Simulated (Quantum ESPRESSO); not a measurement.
**BaF2 (Frankdicksonite): from Born charge to LO-TO splitting**

How high does the longitudinal optical mode of BaF2 (Frankdicksonite) lie, given the transverse one, the Born charge and ε∞?

Calculated with Quantum ESPRESSO 7.5; DFT LDA, scalar-relativistic, plane waves, PseudoDojo norm-conserving pseudopotentials.

## 1. The relaxed structure

Symmetry: Fm-3m, No. 225, cubic system. Conventional cell: a = 6.060 Å, b = 6.060 Å, c = 6.060 Å, α = 90.00°, β = 90.00°, γ = 90.00°. Ba has 8 F at 2.62 Å nearest. F has 4 Ba at 2.62 Å nearest. Farther neighbours and most contacts between anions are not listed.

Structure file:

```cif
data_structure
_symmetry_space_group_name_H-M 'P 1'
_symmetry_Int_Tables_number 1
_cell_length_a 4.2850
_cell_length_b 4.2850
_cell_length_c 4.2850
_cell_angle_alpha 60.000
_cell_angle_beta 60.000
_cell_angle_gamma 60.000
_cell_volume 55.63
loop_
_atom_site_label
_atom_site_type_symbol
_atom_site_fract_x
_atom_site_fract_y
_atom_site_fract_z
_atom_site_occupancy
Ba1 Ba 0.00000 0.00000 0.00000 1
F2 F 0.75000 0.75000 0.75000 1
F3 F 0.25000 0.25000 0.25000 1
```

This is the cell after its relaxation at this level of theory, not the database cell from which that began.

## 2. What the response run gave

A linear-response run on the relaxed cell, with the response to an electric field; only its zone-centre results are used. Cutoff 84 Ry, k mesh 8×8×8.

Log:

```text
[banners, grids, parts of the stress and lines that vanish by symmetry left out]
Program PHONON v.7.5
     Reading xml data from directory:

[...]
Exchange-correlation= PW
                           (   1   4   0   0   0   0   0)
[...]
kinetic-energy cut-off    =      84.0000  Ry
     charge density cut-off    =     336.0000  Ry
     convergence threshold     =      1.0E-18
[...]
Exchange-correlation= PW
                           (   1   4   0   0   0   0   0)
[...]
q = (   0.0000000   0.0000000   0.0000000 )
     49 Sym.Ops. (with q -> -q+G )
     G cutoff =  558.0631  (  39189 G-vectors)     FFT grid: ( 48, 48, 48)
     number of k points=    29
[...]
Mode symmetry, O_h (m-3m)  point group:
[...]
Dielectric constant
[...]
End of electric fields calculation
          Dielectric constant in cartesian axis
          (       2.449217453       0.000000000       0.000000000 )
          (       0.000000000       2.449217453      -0.000000000 )
          (       0.000000000      -0.000000000       2.449217453 )
          Effective charges (d Force / dE) in cartesian axis without acoustic sum rule applied (asr)
           atom    1  Ba    Mean Z*:        2.61733
      Ex  (        2.61733       -0.00000       -0.00000 )
      Ey  (       -0.00000        2.61733        0.00000 )
      Ez  (       -0.00000        0.00000        2.61733 )
           atom    2  F     Mean Z*:       -1.30871
      Ex  (       -1.30871        0.00000        0.00000 )
      Ey  (        0.00000       -1.30871       -0.00000 )
      Ez  (        0.00000       -0.00000       -1.30871 )
           atom    3  F     Mean Z*:       -1.30871
      Ex  (       -1.30871        0.00000        0.00000 )
      Ey  (        0.00000       -1.30871       -0.00000 )
      Ez  (        0.00000       -0.00000       -1.30871 )
          Effective charges Sum: Mean:       -0.00010
[...]
Effective charges (d Force / dE) in cartesian axis with asr applied:
           atom    1  Ba    Mean Z*:        2.61736
[...]
atom    2  F     Mean Z*:       -1.30868
[...]
atom    3  F     Mean Z*:       -1.30868
[...]
Representation #   1 modes #   1   2   3
[...]
End of self-consistent calculation
     Convergence has been achieved
     Representation #   2 modes #   4   5   6
[...]
End of self-consistent calculation
     Convergence has been achieved
     Representation #   3 modes #   7   8   9
[...]
End of self-consistent calculation
     Convergence has been achieved
[...]
Dielectric constant in cartesian axis
          (       2.449217453       0.000000000       0.000000000 )
          (       0.000000000       2.449217453      -0.000000000 )
          (       0.000000000      -0.000000000       2.449217453 )
          Effective charges (d Force / dE) in cartesian axis without acoustic sum rule applied (asr)
           atom    1  Ba    Mean Z*:        2.61733
      Ex  (        2.61733       -0.00000       -0.00000 )
      Ey  (       -0.00000        2.61733        0.00000 )
      Ez  (       -0.00000        0.00000        2.61733 )
           atom    2  F     Mean Z*:       -1.30871
      Ex  (       -1.30871        0.00000        0.00000 )
      Ey  (        0.00000       -1.30871       -0.00000 )
      Ez  (        0.00000       -0.00000       -1.30871 )
           atom    3  F     Mean Z*:       -1.30871
      Ex  (       -1.30871        0.00000        0.00000 )
      Ey  (        0.00000       -1.30871       -0.00000 )
      Ez  (        0.00000       -0.00000       -1.30871 )
          Effective charges Sum: Mean:       -0.00010
[...]
Effective charges (d Force / dE) in cartesian axis with asr applied:
           atom    1  Ba    Mean Z*:        2.61736
[...]
atom    2  F     Mean Z*:       -1.30868
[...]
atom    3  F     Mean Z*:       -1.30868
[...]
q = (    0.000000000   0.000000000   0.000000000 )
[...]
freq (    1) =      -0.032351 [THz] =      -1.079128 [cm-1]
     freq (    2) =      -0.032351 [THz] =      -1.079128 [cm-1]
     freq (    3) =      -0.032351 [THz] =      -1.079128 [cm-1]
     freq (    4) =       6.061251 [THz] =     202.181564 [cm-1]
     freq (    5) =       6.061251 [THz] =     202.181564 [cm-1]
     freq (    6) =       6.061251 [THz] =     202.181564 [cm-1]
     freq (    7) =       7.756660 [THz] =     258.734313 [cm-1]
     freq (    8) =       7.756660 [THz] =     258.734313 [cm-1]
     freq (    9) =       7.756660 [THz] =     258.734313 [cm-1]
[...]
Mode symmetry, O_h (m-3m)  point group:
     freq (   1-   3) =         -1.1  [cm-1]   --> T_1u G_15  G_4- I
     freq (   4-   6) =        202.2  [cm-1]   --> T_1u G_15  G_4- I
     freq (   7-   9) =        258.7  [cm-1]   --> T_2g G_25' G_5+ R

   JOB DONE.
```

```
                       quantity    value
             cell volume Ω (Å³)   55.634
                 mass of Ba (u)  137.327
                  mass of F (u)   18.998
     Born charge of Ba, raw (e)    2.617
      Born charge of F, raw (e)   -1.309
                             ε∞    2.449
ω(TO) after the sum rule (cm⁻¹)    202.2
```

## 3. The calculation

The charges must sum to zero over the cell; taking off their mean, 0.000 e, leaves Z* = 2.617 e on Ba. In the polar mode Ba moves against the two F, so the reduced mass is μ = 137.33 × 38.00 / 175.32 = 29.762 u.

A longitudinal wave builds up a field that adds to the restoring force: ω(LO)² = ω(TO)² + 4π Z*² / (μ Ω ε∞), in Hartree atomic units. With μ = 54253 electron masses and Ω = 375.44 bohr³ the second term is 1.7256e-06 Ha², or 83121 cm⁻² (1 Ha = 219474.6 cm⁻¹).

So ω(LO) = √(40881 + 83121) = 352.1 cm⁻¹, and by the Lyddane-Sachs-Teller relation ε₀ = ε∞ (ω(LO)/ω(TO))² = 7.43.

## 4. Check against the program

The analysis program adds the same non-analytic term to the full matrix, here for q along (1 0 0).

Log:

```text
[banners, grids, parts of the stress and lines that vanish by symmetry left out]
[banner, memory and clock lines left out]
Program DYNMAT v.7.5

     Reading Dynamical Matrix from file g.dyn
     ...Force constants read
     ...epsilon and Z* read

     Polarizability (A^3 units)
     multiply by 0.674276 for Clausius-Mossotti correction
         6.416050    0.000000    0.000000
         0.000000    6.416050   -0.000000
         0.000000   -0.000000    6.416050

     IR activities are in (D/A)^2/amu units

# mode   [cm-1]    [THz]      IR
    1     -0.00   -0.0000    0.0000
    2      0.00    0.0000    0.0000
[...]
8    258.75    7.7570    0.0000
    9    352.14   10.5570    5.3105

[end of the log left out, with the tail of the file of modes that dynmat.x writes under the same name]
```

ε₀ comes from the program's run without a direction of q.

```
    quantity  by hand  program
ω(LO) (cm⁻¹)    352.1    352.1
          ε₀     7.43     7.43
```

## 5. What came out

```
TO mode                    : 202.2 cm⁻¹
LO mode                    : 352.1 cm⁻¹
static dielectric constant : 7.429
```

**Reading.** The LO mode of BaF2 (Frankdicksonite) lies at 352 cm⁻¹, 150 cm⁻¹ above the TO mode; the formula meets the program within 0.1 cm⁻¹, as it must for a cubic crystal with one polar mode. ω(LO)² − ω(TO)² goes with Z*²/ε∞: an error of 5 % in ε∞ would move the LO mode by 5.7 cm⁻¹, and semilocal functionals tend to overestimate ε∞. These are harmonic values at zero temperature, at the volume of this functional, for the structure held cubic; stability elsewhere in the zone is no part of this calculation.

Wall times in the study that this comes from, which may hold more runs than are used here (LDA, BaF2, 3 atoms, k-mesh 8×8×8, cutoff 84 Ry), on shared hosts:

| program | run | hardware | runs | wall time |
| --- | --- | --- | --- | --- |
| Quantum ESPRESSO's pw.x | SCF | 4 MPI ranks of Arm Neoverse V1 | 1 | 13 s |
| Quantum ESPRESSO's ph.x | phonons by linear response | 4 MPI ranks of Arm Neoverse V1 | 1 | 5 min |
| Quantum ESPRESSO's dynmat.x | zone-centre modes, IR and Raman | 1 thread of Arm Neoverse V1 | 2 | 0.47 s each |

Each time is that of one step. Some steps read the files of earlier runs, which need not all be listed here.

[Host names and launcher messages were left out of these logs when they were recorded.]

[Logs are printed without paths, hosts, clocks, repeated set-up lines and the standing remarks that a program may print on its own settings, such as how far it seeks lower states.]

[Hosts, paths, dates, database ids (printed as entryN), source tags and the programs' standing remarks are cut or masked in the printed files.]
